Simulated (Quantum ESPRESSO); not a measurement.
# Angle-resolved view of the (110) face of bcc W (8-atom slab)

How far below the vacuum do the levels of the (110) face of bcc W (8-atom slab) lie, and where along the normal do they sit? Spin–orbit coupling is left out of the bands unless a step names it.

What experiments report for this system:
- Work function, clean W(110), literature thermionic value: 5.25 eV (thermionic emission (literature); single crystal used for calibration; Literature thermionic value used here to calibrate the spectrometer). Quoted in “Viable thermionic emission from graphene-covered metals”, 2012, arxiv:1204.5260.
- Relaxation, clean W(110), change of second interlayer spacing d23: 0 % (earlier experiment quoted in table; clean W(110) surface; quoted from earlier experiment, printed as 0 without uncertainty; caption gives percentage of the bulk lattice constant). Quoted in “Strain relaxation in small adsorbate islands: O on W(110)”, 2008, arxiv:0804.3953.
- Band energy, binding energy below Fermi level of the linear surface-band crossing at kx = 0.80 A^-1, ky = 0 (a figure caption prints 0.84 eV instead): 0.96 eV (spin-resolved time-of-flight momentum microscopy (ARPES); clean W(110) single-crystal surface; Paper is inconsistent: a figure caption reportedly prints 0.84 eV for this crossing; described as an anomalous surface resonance.). “Spin texture of time-reversal symmetry invariant surface states on W(110)”, 2016, pmc:4942615.

Main program and level: Quantum ESPRESSO 7.5; DFT, PBEsol, plane waves, ultrasoft GBRV pseudopotentials, scalar-relativistic.

## (1) Starting point

The cell holds 8 atoms: 8 W. Cell: a = 3.165 Å, b = 2.741 Å, c = 29.666 Å, α = 90.0°, β = 90.0°, γ = 54.7°. It derives from W. How the cell was made: stoichiometric; both faces alike; layers: 8. Regions: L1, 1 atom (1 W); L2, 1 atom (1 W); L3, 1 atom (1 W); mid, 2 atoms (2 W); rest, 3 atoms (3 W). Vacuum lies along c.

## (2) Relaxing the atoms

Levels and vacuum steps follow bond lengths, so the atoms are relaxed first. 2 atoms are held to stand for the bulk.

Contents of relax.in:

```
&control
  calculation = 'relax'
  prefix = 'pes'
  outdir = './tmp'
  pseudo_dir = './pp'
  tprnfor = .true.
  nstep = 45
  forc_conv_thr = 0.00117
/
&system
  ibrav = 0
  nat = 8
  ntyp = 1
  ecutwfc = 40.0
  ecutrho = 200.0
  occupations = 'smearing'
  nbnd = 64
  smearing = 'fd'
  degauss = 0.00367
/
&electrons
  conv_thr = 4.8e-08
  mixing_beta = 0.3
  electron_maxstep = 120
  mixing_mode = 'local-TF'
/
&ions
/
ATOMIC_SPECIES
W 183.8400 w_pbesol_v1.2.uspp.F.UPF
CELL_PARAMETERS angstrom
 3.165000000 0.000000000 0.000000000
 1.582500000 2.237992962 0.000000000
 0.000000000 0.000000000 29.665950737
ATOMIC_POSITIONS crystal
W 0.000000000 0.000000000 0.764039250
W 0.500000000 0.000000000 0.688599464
W 0.000000000 0.000000000 0.613159678
W 0.500000000 0.000000000 0.537719893 0 0 0
W 0.000000000 0.000000000 0.462280107 0 0 0
W 0.500000000 0.000000000 0.386840322
W 0.000000000 0.000000000 0.311400536
W 0.500000000 0.000000000 0.235960750
K_POINTS automatic
14 14 1 0 0 0
```

Started as:

```sh
$ OMP_NUM_THREADS=1 mpirun -n 4 pw.x -nk 4 -in relax.in > relax.out
```

The log of the run:

```text
Program PWSCF v.7.5 starts

     This program is part of the open-source Quantum ESPRESSO suite
     for quantum simulation of materials; please cite
         "P. Giannozzi et al., J. Phys.:Condens. Matter 21 395502 (2009);
         "P. Giannozzi et al., J. Phys.:Condens. Matter 29 465901 (2017);
         "P. Giannozzi et al., J. Chem. Phys. 152 154105 (2020);
          URL
     in publications or presentations arising from this work. More details at

     Parallel version (MPI & OpenMP), running on       4 processor cores
     Number of MPI processes:                 4
     Threads/MPI process:                     1

     MPI processes distributed on     1 nodes
     129053 MiB available memory on the printing compute node when the environment starts

     Current dimensions of program PWSCF are:
     Max number of different atomic species (ntypx) = 10
     Max number of k-points (npk) =  40000
     Max angular momentum in pseudopotentials (lmaxx) =  4
     Message from routine setup:
     using ibrav=0 with symmetry is DISCOURAGED, use correct ibrav instead

     K-points division:     npool     =       4
     Subspace diagonalization in iterative solution of the eigenvalue problem:
     a serial algorithm will be used

     G-vector sticks info
     --------------------
     sticks:   dense  smooth     PW     G-vecs:    dense   smooth      PW
     Sum         399     321    117                67727    48413   10041

     Using Slab Decomposition

     bravais-lattice index     =            0
     lattice parameter (alat)  =       5.9810  a.u.
     unit-cell volume          =    1418.0362 (a.u.)^3
     number of atoms/cell      =            8
     number of atomic types    =            1
     number of electrons       =       112.00
     number of Kohn-Sham states=           64
     kinetic-energy cutoff     =      40.0000  Ry
     charge density cutoff     =     200.0000  Ry
     scf convergence threshold =      4.8E-08
     mixing beta               =       0.3000
     number of iterations used =            8  local-TF  mixing
     energy convergence thresh.=      1.0E-04
     force convergence thresh. =      1.2E-03
     Exchange-correlation= SLA  PW   PSX  PSC
                           (   1   4  10   8   0   0   0)
     nstep                     =           45

     celldm(1)=   5.980983  celldm(2)=   0.000000  celldm(3)=   0.000000
     celldm(4)=   0.000000  celldm(5)=   0.000000  celldm(6)=   0.000000

     crystal axes: (cart. coord. in units of alat)
               a(1) = (   1.000000   0.000000   0.000000 )
               a(2) = (   0.500000   0.707107   0.000000 )
               a(3) = (   0.000000   0.000000   9.373128 )

     reciprocal axes: (cart. coord. in units 2 pi/alat)
               b(1) = (  1.000000 -0.707107  0.000000 )
[...]
k =-0.5000 0.6566 0.0000 (  6080 PWs)   bands (ev):

[...]
the Fermi energy is    11.7341 ev

!    total energy              =   -1272.09600457 Ry
[...]
smearing contrib. (-TS)   =      -0.00264763 Ry
     internal energy E=F+TS    =   -1272.09335694 Ry

     The total energy is F=E-TS. E is the sum of the following terms:
     one-electron contribution =   -9489.48796797 Ry
     hartree contribution      =    4767.92051332 Ry
     xc contribution           =    -327.94421417 Ry
     ewald contribution        =    3777.41831189 Ry

     convergence has been achieved in  16 iterations

[...]
Forces acting on atoms (cartesian axes, Ry/au):

[...]
atom    7 type  1   force =     0.00000000    0.00000000    0.00537956
     atom    8 type  1   force =     0.00000000   -0.00000000    0.00137712

     Total force =     0.008515     Total SCF correction =     0.000022
     Energy error            =      1.7E-04 Ry
     Gradient error          =      5.4E-03 Ry/Bohr

     number of scf cycles    =   6
     number of bfgs steps    =   5

     energy             old  =   -1272.0958376149 Ry
     energy             new  =   -1272.0960045737 Ry

     CASE: energy            _new < energy            _old

     new trust radius        =       0.0199860018 bohr
     new conv_thr            =       0.0000000008 Ry

ATOMIC_POSITIONS (crystal)
[...]
W                0.5000000000        0.0000000000        0.5377198930    0   0   0
W                0.0000000000        0.0000000000        0.4622801070    0   0   0
[...]
W                0.0000000000       -0.0000000000        0.3109164881
W                0.5000000000       -0.0000000000        0.2385281966

     XML data file
     NEW-OLD atomic charge density approx. for the potential

[...]
per-process dynamical memory:   185.7 Mb

     Self-consistent Calculation

[...]
total energy              =   -1272.09618595 Ry
     estimated scf accuracy    <       0.00000014 Ry

     iteration # 18     ecut=    40.00 Ry     beta= 0.30
     Davidson diagonalization with overlap
     ethr =  1.25E-10,  avg # of iterations =  2.1

     negative rho (up, down):  5.085E-01 0.000E+00

     total cpu time spent up to now is     2383.0 secs

     total energy              =   -1272.09618595 Ry
     estimated scf accuracy    <       0.00000005 Ry

     iteration # 19     ecut=    40.00 Ry     beta= 0.30
     Davidson diagonalization with overlap
     ethr =  4.33E-11,  avg # of iterations =  4.4

     negative rho (up, down):  5.085E-01 0.000E+00

     total cpu time spent up to now is     2397.5 secs

     End of self-consistent calculation

[...]
k = 0.0000-0.7071 0.0000 (  6058 PWs)   bands (ev):

[...]
k = 0.0714-0.0505 0.0000 (  6014 PWs)   bands (ev):

[...]
k = 0.0714 0.3536 0.0000 (  5992 PWs)   bands (ev):

[...]
k = 0.0714 0.4546 0.0000 (  6034 PWs)   bands (ev):

[...]
-26.4823 -26.4172 -26.3821 -26.2524 -26.2479 -26.2266 -26.1096 -26.0677
     5.4488   5.8207   6.4119   6.7696   6.9735   6.9740   7.0552   7.1018
     7.1699   7.4545   7.9691   8.3087   8.5950   8.7547   9.0044
```

Run time: 46 min. Hardware: 4 MPI ranks of Intel Xeon at 2.70GHz, shared host.

The run was cut off at its time limit.

(Continued in part 2 of 6.)

[Logs are printed without paths, hosts, clocks, repeated set-up lines and the standing remarks that a program may print on its own settings, such as how far it seeks lower states.]

[Hosts, paths, dates, database ids (printed as entryN), source tags and the programs' standing remarks are cut or masked in the printed files.]

[Maps of the electrostatic potential energy from the unnamed code leave out the sawtooth potential of an applied field or a dipole correction, so their vacuum need not be flat; work functions include it.]
